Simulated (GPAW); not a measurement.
# AgCl (P2_1/m): the Cl K absorption edge

What does one-electron theory with a core hole give for the Cl K edge of AgCl (P2_1/m)?

Calculated with GPAW 26.7.0; X-ray absorption from dipole matrix elements to empty bands, plane-wave PAW LDA.

## 1. The structure

It takes space group P2_1/m (No. 11, monoclinic). Conventional cell: a = 3.927 Å, b = 4.003 Å, c = 5.599 Å, α = 90.00°, β = 95.63°, γ = 90.00°. Nearest to Ag lie 6 Cl at 2.77 to 2.90 Å. Nearest to Cl lie 6 Ag at 2.77 to 2.90 Å. Farther neighbours and most contacts between anions are not listed.

Structure file:

```xyz
4
Lattice="3.9269 0.0000 0.0000 0.0000 4.0030 0.0000 -0.5492 0.0000 5.5724" Properties=species:S:1:pos:R:3 pbc="T T T"
Ag    2.7749    3.0023    4.3572
Ag    0.6029    1.0008    1.2152
Cl    0.7430    1.0008    4.1093
Cl    2.6347    3.0023    1.4631
```

## 2. The field without a hole

The ground state comes first: it tells whether the system has a gap, which decides how the excited electron is treated.

Input file scf.py:

```python
import numpy as np
from ase import Atoms
from ase.parallel import parprint, paropen
from gpaw import GPAW, PW, FermiDirac, Mixer, MixerDif, setup_paths
from gpaw.test import gen
setup_paths.insert(0, '.')
gen('Cl', name='nch1s', xcname='LDA', corehole=(1, 0, 0), write_xml=True)
from gpaw.mpi import world
world.barrier()

atoms = Atoms('Ag2Cl2',
    cell=[[3.926879, 0, 0],
     [0, 4.003047, 0],
     [-0.549155, 0, 5.572425]],
    scaled_positions=[[0.815981, 0.75, 0.781919],
     [0.184019, 0.25, 0.218081],
     [0.292342, 0.25, 0.737436],
     [0.707658, 0.75, 0.262564]],
    pbc=True)
atoms.calc = calc = GPAW(legacy_gpaw=True, mode=PW(430), xc='LDA', setups={2: 'nch1s'},
    kpts={'size': (6, 6, 5), 'gamma': True}, occupations=FermiDirac(0.05),
    charge=0, mixer=Mixer(0.1, 5, 50), maxiter=150,
    convergence={'density': 0.0001}, txt='scf.txt')
energy = atoms.get_potential_energy() + calc.get_reference_energy()
ef = calc.get_fermi_level()
out = dict(energy=energy, fermi=ef, forces=atoms.get_forces().tolist())
parprint(f'all-electron energy {energy:.4f} eV, Fermi level {ef:.4f} eV')
ev = np.array([[calc.get_eigenvalues(k, s) for k in range(len(calc.get_ibz_k_points()))] for s in range(calc.get_number_of_spins())])
out['homo'], out['lumo'], out['counts'] = ev[ev < ef].max(), ev[ev > ef].min(), sorted(set((ev < ef).sum((0, 2)).tolist()))
out['filled'] = (ev[:, 0] < ef).sum(1).tolist()
import json
with paropen('out.json', 'w') as f:
    json.dump(out, f)
```

Launch:

```sh
> OMP_NUM_THREADS=1 mpirun -n 4 gpaw python scf.py
```

Numbers of over 12 decimals in the logs are rounded to 6 here.

What it wrote:

```text
Input parameters:
  convergence: {density: 0.0001}
  kpts: {gamma: True,
         size: (6, 6, 5)}
  maxiter: 150
  mixer: {backend: pulay,
          beta: 0.1,
          method: separate,
          nmaxold: 5,
          weight: 50}
  mode: {ecut: 430.0,
         name: pw}
  occupations: {fixmagmom: False,
                name: fermi-dirac,
                width: 0.05}
  setups: {2: nch1s}

Initialize ...

[... PAW data sets ...]

Reference energy: -313967.323777  # eV

Spin-paired calculation

[... convergence settings ...]
Symmetries present (total): 1
  [... symmetry matrices ...]

180 k-points: 6 x 6 x 5 Monkhorst-Pack grid + [1/12,1/12,0.000000]
92 k-points in the irreducible part of the Brillouin zone
       k-points in crystal coordinates                weights
   0:     0.00000000    0.00000000    0.00000000          1/180
   1:     0.00000000    0.00000000    0.20000000          2/180
   2:     0.00000000    0.00000000    0.40000000          2/180
   3:     0.00000000    0.16666667   -0.40000000          2/180
   4:     0.00000000    0.16666667   -0.20000000          2/180
   5:     0.00000000    0.16666667    0.00000000          2/180
   6:     0.00000000    0.16666667    0.20000000          2/180
   7:     0.00000000    0.16666667    0.40000000          2/180
   8:     0.00000000    0.33333333   -0.40000000          2/180
   9:     0.00000000    0.33333333   -0.20000000          2/180
          ...
  91:     0.50000000    0.50000000    0.40000000          2/180

Wave functions: Plane wave expansion
  Cutoff energy: 430.000 eV
  Number of coefficients (min, max): 1745, 1787
  Pulay-stress correction: 0.000000 eV/Ang^3 (de/decut=0.000000)
  Using FFTW library
  Wavefunction extrapolation:
    Improved wavefunction reuse through dual PAW basis

Occupation numbers: Fermi-Dirac:
  width: 0.0500  # eV

Eigensolver
   Davidson(niter=2)

Densities:
  Coarse grid: 20*20*27 grid
  Fine grid: 40*40*54 grid
  Total Charge: 0.000000

Density mixing:
  Method: separate
  Backend: pulay
  Linear mixing parameter: 0.1
  old densities: 5
  Width of damping distribution: 1.1
  Damping of long wavelength oscillations: 50

[... Hamiltonian set-up ...]
Number of atoms: 4
Number of atomic orbitals: 32
Number of bands in calculation: 32
Number of valence electrons: 48
Bands to converge: occupied

... initialized

Initializing position-dependent things.

Density initialized from atomic densities
Creating initial wave functions:
  32 bands from LCAO basis set

              Ag
        Cl

             Cl
       Ag

Atomic positions and initial magnetic moments

Positions:
   0 Ag     2.774864    3.002285    4.357185    ( 0.0000,  0.0000,  0.0000)
   1 Ag     0.602860    1.000762    1.215240    ( 0.0000,  0.0000,  0.0000)
   2 Cl     0.743025    1.000762    4.109307    ( 0.0000,  0.0000,  0.0000)
   3 Cl     2.634699    3.002285    1.463118    ( 0.0000,  0.0000,  0.0000)

Unit cell:
           periodic     x           y           z      points  spacing
  1. axis:    yes    3.926879    0.000000    0.000000    20     0.1954
  2. axis:    yes    0.000000    4.003047    0.000000    20     0.2002
  3. axis:    yes   -0.549155    0.000000    5.572425    27     0.2064

  Lengths:   3.926879   4.003047   5.599419
  Angles:   90.000000  95.628249  90.000000

Effective grid spacing dv^(1/3) = 0.2009

iter:   1   -13.731610
iter:   2   -13.614948   -1.84  -1.58
iter:   3   -13.438397   -2.13  -1.65
iter:   4   -13.438349   -3.82  -1.88
iter:   5   -13.449445c  -3.06  -1.88
iter:   6   -13.433492c  -3.50  -2.03
iter:   7   -13.420113   -3.43  -2.60
iter:   8   -13.418962c  -4.21  -3.05
iter:   9   -13.418928c  -5.37  -3.32
iter:  10   -13.418806c  -5.14  -3.56
iter:  11   -13.418807c  -6.57  -4.38c
iter:  12   -13.418806c  -7.68c -4.49c

Converged after 12 iterations.

Dipole moment: (0.000000, 0.000000, -0.000000) |e|*Ang

Energy contributions relative to reference atoms: (reference = -313967.323777)

Kinetic:         +6.206483
Potential:       -7.574494
External:        +0.000000
XC:             -12.101669
Entropy (-ST):   -0.000086
Local:           +0.050918
SIC:             +0.000000
--------------------------
Free energy:    -13.418850
Extrapolated:   -13.418806

Showing only first 2 kpts
 Kpt  Band  Eigenvalues  Occupancy
  0    22      1.69906    2.00000
  0    23      1.91419    2.00000
  0    24      3.87095    0.02183
  0    25      5.69687    0.00000

  1    22      1.78045    2.00000
  1    23      2.08258    2.00000
  1    24      4.54875    0.00000
  1    25      6.00889    0.00000

Fermi level: 3.64561

Gap: 0.549 eV
Transition (v -> c):
  (s=0, k=78, n=23, [0.50, 0.00, 0.40]) -> (s=0, k=0, n=24, [0.00, 0.00, 0.00])
Direct/indirect transitions are different
Direct gap: 1.957 eV
Transition at: (s=0, k=0, n=23, [0.00, 0.00, 0.00])

Forces in eV/Ang:
  0 Ag   -0.02418    0.00000   -0.01734
  1 Ag    0.02418   -0.00000    0.01734
  2 Cl   -0.10551   -0.00000    0.09395
  3 Cl    0.10551    0.00000   -0.09395
Scalar-relativistic atomic LDA calculation for Cl (Chlorine, Z=17)
Core hole in 1s state (1s occupation: 2.0)
450 radial gridpoints.
|------------------------------------------------|
|------------------------------------------------|
[... the atom generator's iteration count ...]

Energy contributions:
-------------------------
Kinetic:     +461.711596
XC:           -26.712365
Potential:   -895.068763
-------------------------
Total:       -460.069532

state      eigenvalue         ekin         rmax
-----------------------------------------------
1s^2.0 :  -100.742161   137.761138        0.060
2s^2.0 :    -9.249220    21.499282        0.363
2p^6.0 :    -7.042117    20.643037        0.301
3s^2.0 :    -0.760282     3.449200        1.278
3p^5.0 :    -0.319739     2.486826        1.424
-----------------------------------------------
(units: Bohr and Hartree)

Generating PAW setup
Kinetic energy of the core from tauc = 443.785911
Cutoffs:
rc(s)=1.500
rc(p)=1.500
rc(d)=1.500
rc(vbar)=1.350
rc(comp)=1.500
rc(nct)=1.500

Kinetic energy of the core states: 442.379064
Charge: 0.0
Core electrons: 10.0
Valence electrons: 7.0
Pseudo-core charge: 0.174518
Shape function alpha=4.444
Pseudo-electron charge 7.502891
state    eigenvalue         norm
--------------------------------
3s(2) :    -0.760282     1.143215
*s    :     0.239718
3p(5) :    -0.319739     1.008389
*p    :     0.680261
*d    :     0.000000
--------------------------------

Diagonalizing with gridspacing h=0.050

state   all-electron     PAW
-------------------------------
3s:      -0.760282    -0.760987
3p:      -0.319739    -0.320416
*d:                    0.046341
*f:                    0.076040
-------------------------------
all-electron energy -313980.7426 eV, Fermi level 3.6456 eV
```

Wall time 18 s (4 MPI ranks of Arm Neoverse V2, shared host); peak memory 0.21 GiB; 69 s of CPU time.

The mesh shows a gap of 0.55 eV, so the hole is first treated in a charged cell, without the excited electron.

## 3. Spectrum without a core hole, Cl atom 3

This cheap baseline ignores the attraction of the hole: it shows the absorber's empty states as they are in the ground state. The data set with a hole of occupation 0 only carries the core orbital.

The absorber has 3 Ag at 2.77 Å, 2 Ag at 2.86 Å and 1 Ag at 2.90 Å (distorted octahedral, site symmetry m).

Input file xas.py:

```python
import numpy as np
from ase import Atoms
from ase.parallel import parprint, paropen
from gpaw import GPAW, PW, FermiDirac, Mixer, MixerDif, setup_paths
from gpaw.test import gen
setup_paths.insert(0, '.')
gen('Cl', name='nch1s', xcname='LDA', corehole=(1, 0, 0), write_xml=True)
from gpaw.mpi import world
world.barrier()

atoms = Atoms('Ag2Cl2',
    cell=[[3.926879, 0, 0],
     [0, 4.003047, 0],
     [-0.549155, 0, 5.572425]],
    scaled_positions=[[0.815981, 0.75, 0.781919],
     [0.184019, 0.25, 0.218081],
     [0.292342, 0.25, 0.737436],
     [0.707658, 0.75, 0.262564]],
    pbc=True)
atoms.calc = calc = GPAW(legacy_gpaw=True, mode=PW(430), xc='LDA', setups={2: 'nch1s'},
    kpts={'size': (6, 6, 5), 'gamma': True}, occupations=FermiDirac(0.02),
    charge=0, mixer=Mixer(0.1, 5, 50), maxiter=150,
    convergence={'density': 0.0001}, txt='scf.txt')
energy = atoms.get_potential_energy() + calc.get_reference_energy()
ef = calc.get_fermi_level()
out = dict(energy=energy, fermi=ef, forces=atoms.get_forces().tolist())
parprint(f'all-electron energy {energy:.4f} eV, Fermi level {ef:.4f} eV')
ev = np.array([[calc.get_eigenvalues(k, s) for k in range(len(calc.get_ibz_k_points()))] for s in range(calc.get_number_of_spins())])
out['homo'], out['lumo'], out['counts'] = ev[ev < ef].max(), ev[ev > ef].min(), sorted(set((ev < ef).sum((0, 2)).tolist()))
out['filled'] = (ev[:, 0] < ef).sum(1).tolist()

from ase.units import Ha
from gpaw.xas import dipole_matrix_elements
nb = int(calc.get_number_of_electrons() / 2) + 55
top, nb = nb, nb + 8 + nb // 12
nscf = calc.fixed_density(kpts={'size': (4, 4, 3), 'gamma': True}, nbands=nb,
    convergence={'bands': top, 'eigenstates': 1e-5}, maxiter=60, txt='nscf.txt')
cell = atoms.cell.array
ops = [cell.T @ U.T @ np.linalg.inv(cell.T) for U in nscf.wfs.kd.symmetry.op_scc]
filled = [24]  # bands filled in the ground state, by spin
E = np.arange(-25, 34, 0.1)
fwhm = np.interp(E, [4, 25], [0.9, 3.5])
Y, X, zero, highest = 0, 0, 1e9, 1e9
for spin in range(nscf.get_number_of_spins()):
    wfs = nscf.wfs
    A = dipole_matrix_elements(wfs.setups[2])
    eps = np.zeros((wfs.kd.nibzkpts, nb))
    d = np.zeros((3, A.shape[1], wfs.kd.nibzkpts, nb), complex)
    for kpt in wfs.kpt_u:
        if kpt.s == spin and 2 in kpt.P_ani:
            eps[kpt.k] = kpt.eps_n * Ha
            d[:, :, kpt.k] = (kpt.weight * wfs.nspins / 2) ** 0.5 * np.inner(A, kpt.P_ani[2])
    world.sum(eps)
    world.sum(d)
    T = np.einsum('amkn,bmkn->abkn', d, d.conj()).real
    T = sum(np.einsum('ai,ijkn,bj->abkn', R, T, R) for R in ops) / len(ops)
    empty = np.ones_like(eps, bool) & (np.arange(nb) >= filled[spin])
    zero, highest = min(zero, eps[empty].min()), min(highest, eps[:, top - 1].min())
    lines = [(eps, T, empty)] if spin == 0 else lines + [(eps, T, empty)]
for eps, T, empty in lines:
    f = np.einsum('aakn->akn', T).reshape(3, -1)
    x = eps.ravel() - zero
    w = np.interp(x, E, fwhm) / 2.35482
    g = np.exp(-0.5 * ((E[:, None] - x) / w) ** 2) / (w * (2 * np.pi) ** 0.5)
    Y = Y + (f * empty.ravel()) @ g.T
    X = X + (f * ~empty.ravel()) @ g.T
out.update(E=E.round(2).tolist(), xas=Y.tolist(), xes=X.tolist(), zero=zero, valid=highest - zero, nk=len(eps), nb=nb)
for i in range(0, len(E), 10):
    parprint(f'{E[i]:7.2f}', *(f'{v:10.3e}' for v in Y[:, i]))
import json
with paropen('out.json', 'w') as f:
    json.dump(out, f)
```

Launch:

```sh
> OMP_NUM_THREADS=1 mpirun -n 4 gpaw python xas.py
```

What it wrote:

```text
Input parameters:
  convergence: {density: 0.0001}
  kpts: {gamma: True,
         size: (6, 6, 5)}
  maxiter: 150
  mixer: {backend: pulay,
          beta: 0.1,
          method: separate,
          nmaxold: 5,
          weight: 50}
  mode: {ecut: 430.0,
         name: pw}
  occupations: {fixmagmom: False,
                name: fermi-dirac,
                width: 0.02}
  setups: {2: nch1s}

Initialize ...

[...]
*p    :     0.680261
*d    :     0.000000
--------------------------------

Diagonalizing with gridspacing h=0.050

state   all-electron     PAW
-------------------------------
3s:      -0.760282    -0.760987
3p:      -0.319739    -0.320416
*d:                    0.046341
*f:                    0.076040
-------------------------------
all-electron energy -313980.7426 eV, Fermi level 3.6072 eV
[...]
32.00  1.745e-06  1.883e-06  1.843e-06
  33.00  1.687e-06  1.747e-06  1.821e-06
[key lines of the parts left out:]
Converged after 12 iterations.
Dipole moment: (0.000000, 0.000000, -0.000000) |e|*Ang
Free energy:    -13.418837
Fermi level: 3.60722
```

Run time: 28 s. Hardware: 4 MPI ranks; peak memory 0.27 GiB; 1.9 min of CPU time.

The Cl K spectrum, Cl atom 3, no core hole (energy from the lowest empty level; intensity scaled to a mean of 1 over the first 20 eV; polarised curves are means over the symmetry-equivalent atoms):

```
E (eV)  isotropic  ε ∥ x  ε ∥ y  ε ∥ z
  -2.0       0.00   0.00   0.00   0.00
  -1.5       0.00   0.00   0.00   0.00
  -1.0       0.00   0.00   0.00   0.00
  -0.5       0.00   0.00   0.00   0.00
   0.0       0.00   0.01   0.00   0.01
   0.5       0.01   0.01   0.01   0.01
   1.0       0.11   0.09   0.09   0.14
   1.5       0.40   0.37   0.34   0.48
   2.0       0.76   0.76   0.61   0.92
   2.5       1.39   1.58   1.19   1.41
   3.0       1.88   2.20   1.76   1.69
   3.5       1.89   1.79   2.05   1.83
   4.0       1.19   1.04   1.48   1.07
   4.5       0.58   0.59   0.71   0.46
   5.0       0.80   0.80   0.86   0.73
   5.5       1.30   1.29   1.37   1.26
   6.0       1.58   1.55   1.66   1.52
   6.5       1.88   1.83   1.98   1.82
   7.0       2.21   2.18   2.25   2.20
   7.5       2.34   2.36   2.35   2.30
   8.0       1.97   2.01   1.96   1.95
   8.5       1.42   1.42   1.38   1.47
   9.0       1.03   1.02   1.03   1.04
   9.5       0.78   0.77   0.82   0.76
  10.0       0.66   0.65   0.67   0.66
  10.5       0.64   0.63   0.59   0.68
  11.0       0.63   0.63   0.54   0.71
  11.5       0.59   0.60   0.49   0.67
  12.0       0.52   0.53   0.45   0.59
  12.5       0.47   0.48   0.42   0.50
  13.0       0.45   0.47   0.42   0.45
  13.5       0.48   0.53   0.46   0.46
  14.0       0.55   0.61   0.53   0.51
  14.5       0.64   0.69   0.63   0.61
  15.0       0.75   0.77   0.75   0.72
  15.5       0.85   0.85   0.87   0.84
  16.0       0.95   0.91   0.98   0.95
  16.5       1.03   0.96   1.08   1.04
  17.0       1.09   1.01   1.16   1.10
  17.5       1.12   1.06   1.20   1.11
  18.0       1.13   1.09   1.21   1.08
  18.5       1.11   1.11   1.19   1.04
  19.0       1.10   1.12   1.15   1.01
  19.5       1.09   1.11   1.12   1.03
  20.0       1.08   1.10   1.08   1.07
  20.5       1.07   1.07   1.04   1.11
  21.0       1.05   1.03   0.99   1.13
  21.5       1.00   0.97   0.92   1.11
  22.0       0.95   0.92   0.86   1.07
  22.5       0.91   0.88   0.83   1.02
  23.0       0.89   0.86   0.82   0.98
  23.5       0.90   0.87   0.84   0.97
  24.0       0.93   0.91   0.89   0.98
  24.5       0.98   0.97   0.95   1.01
  25.0       1.05   1.06   1.03   1.06
  25.5       1.14   1.17   1.13   1.12
  26.0       1.25   1.30   1.24   1.19
  26.5       1.35   1.43   1.36   1.25
  27.0       1.42   1.52   1.45   1.30
  27.5       1.46   1.56   1.50   1.33
  28.0       1.46   1.54   1.50   1.33
  28.5       1.41   1.46   1.45   1.31
  29.0       1.33   1.35   1.38   1.26
  29.5       1.24   1.22   1.29   1.19
  30.0       1.15   1.11   1.20   1.12
  30.5       1.06   1.02   1.12   1.05
  31.0       0.99   0.95   1.05   0.99
  31.5       0.94   0.90   0.99   0.94
  32.0       0.90   0.86   0.93   0.91
```

Main maxima below 24 eV (height): 3.3 eV (1.99), 7.4 eV (2.35) and 17.8 eV (1.13). A K edge sees empty p states on the absorber.

The same matrix elements for filled bands give the Cl K emission of Cl atom 3 (ground-state approximation; energy from the lowest empty level, largest value 1):

```
E (eV)  emission
-24.00      0.00
-23.25      0.00
-22.50      0.00
-21.75      0.00
-21.00      0.00
-20.25      0.00
-19.50      0.00
-18.75      0.00
-18.00      0.00
-17.25      0.00
-16.50      0.00
-15.75      0.00
-15.00      0.00
-14.25      0.00
-13.50      0.00
-12.75      0.00
-12.00      0.00
-11.25      0.00
-10.50      0.00
 -9.75      0.00
 -9.00      0.00
 -8.25      0.00
 -7.50      0.00
 -6.75      0.00
 -6.00      0.04
 -5.25      0.44
 -4.50      0.97
 -3.75      0.64
 -3.00      0.25
 -2.25      0.37
 -1.50      0.54
 -0.75      0.36
  0.00      0.03
  0.75      0.00
  1.50      0.00
  2.25      0.00
  3.00      0.00
```

Emission maxima: -4.4 eV (1.00) and -1.4 eV (0.55).

## 4. Reference energy of the supercell

The photon energy needs a difference of total energies, so the cell and mesh of the coming hole run are first run without a hole.

scf.py, as its differences from that of step 2:

```diff
@@ -10,13 +10,25 @@
 
-atoms = Atoms('Ag2Cl2',
-    cell=[[3.926879, 0, 0],
-     [0, 4.003047, 0],
-     [-0.549155, 0, 5.572425]],
-    scaled_positions=[[0.815981, 0.75, 0.781919],
-     [0.184019, 0.25, 0.218081],
-     [0.292342, 0.25, 0.737436],
-     [0.707658, 0.75, 0.262564]],
+atoms = Atoms('Ag8Cl8',
+    cell=[[3.377724, 4.003047, 5.572425],
+     [-3.377724, 4.003047, -5.572425],
+     [-7.853758, 0, 0]],
+    scaled_positions=[[0.7659595, 0.9840405, 0.982969],
+     [0.7659595, 0.9840405, 0.482969],
+     [0.2659595, 0.4840405, 0.982969],
+     [0.2659595, 0.4840405, 0.482969],
+     [0.2340405, 0.0159595, 0.017031],
+     [0.2340405, 0.0159595, 0.517031],
+     [0.7340405, 0.5159595, 0.017031],
+     [0.7340405, 0.5159595, 0.517031],
+     [0.493718, 0.756282, 0.222547],
+     [0.493718, 0.756282, 0.722547],
+     [0.993718, 0.256282, 0.222547],
+     [0.993718, 0.256282, 0.722547],
+     [0.506282, 0.243718, 0.777453],
+     [0.506282, 0.243718, 0.277453],
+     [0.006282, 0.743718, 0.777453],
+     [0.006282, 0.743718, 0.277453]],
     pbc=True)
-atoms.calc = calc = GPAW(legacy_gpaw=True, mode=PW(430), xc='LDA', setups={2: 'nch1s'},
-    kpts={'size': (6, 6, 5), 'gamma': True}, occupations=FermiDirac(0.05),
+atoms.calc = calc = GPAW(legacy_gpaw=True, mode=PW(430), xc='LDA', setups={8: 'nch1s'},
+    kpts={'size': (2, 2, 2), 'gamma': True}, occupations=FermiDirac(0.02),
     charge=0, mixer=Mixer(0.1, 5, 50), maxiter=150,
```

Launch:

```sh
> OMP_NUM_THREADS=1 mpirun -n 4 gpaw python scf.py
```

What it wrote:

```text
Input parameters:
  convergence: {density: 0.0001}
  kpts: {gamma: True,
         size: (2, 2, 2)}
  maxiter: 150
  mixer: {backend: pulay,
          beta: 0.1,
          method: separate,
          nmaxold: 5,
          weight: 50}
  mode: {ecut: 430.0,
         name: pw}
  occupations: {fixmagmom: False,
                name: fermi-dirac,
                width: 0.02}
  setups: {8: nch1s}

Initialize ...

[...]
3s(2) :    -0.760282     1.143215
*s    :     0.239718
3p(5) :    -0.319739     1.008389
*p    :     0.680261
*d    :     0.000000
--------------------------------

Diagonalizing with gridspacing h=0.050

state   all-electron     PAW
-------------------------------
3s:      -0.760282    -0.760987
3p:      -0.319739    -0.320416
*d:                    0.046341
*f:                    0.076040
-------------------------------
all-electron energy -1255922.8728 eV, Fermi level 3.6056 eV
[key lines of the parts left out:]
Converged after 15 iterations.
Dipole moment: (-0.000000, -0.000000, 0.000000) |e|*Ang
Free energy:    -53.577675
Fermi level: 3.60564
```

Run time: 57 s. Hardware: 4 MPI ranks; peak memory 0.39 GiB; 3.8 min of CPU time.

Reference energy: -1255922.873 eV with the cores included.

[end of part 1 of 4]

[Banner, clock and machine lines of the logs are left out without a mark of their own.]

[Logs are printed without paths, hosts, clocks, repeated set-up lines and the standing remarks that a program may print on its own settings, such as how far it seeks lower states.]

[Hosts, paths, dates, database ids (printed as entryN), source tags and the programs' standing remarks are cut or masked in the printed files.]

[Lists of maxima count a maximum above −3 eV only where it reaches 4 % of the highest in the window and stands out from its surroundings by 2 % of it (1.5 % where it reaches 55 %); shoulders and weaker maxima are passed over, and of the rest the first, up to two pre-edge ones and the few strongest are named.]
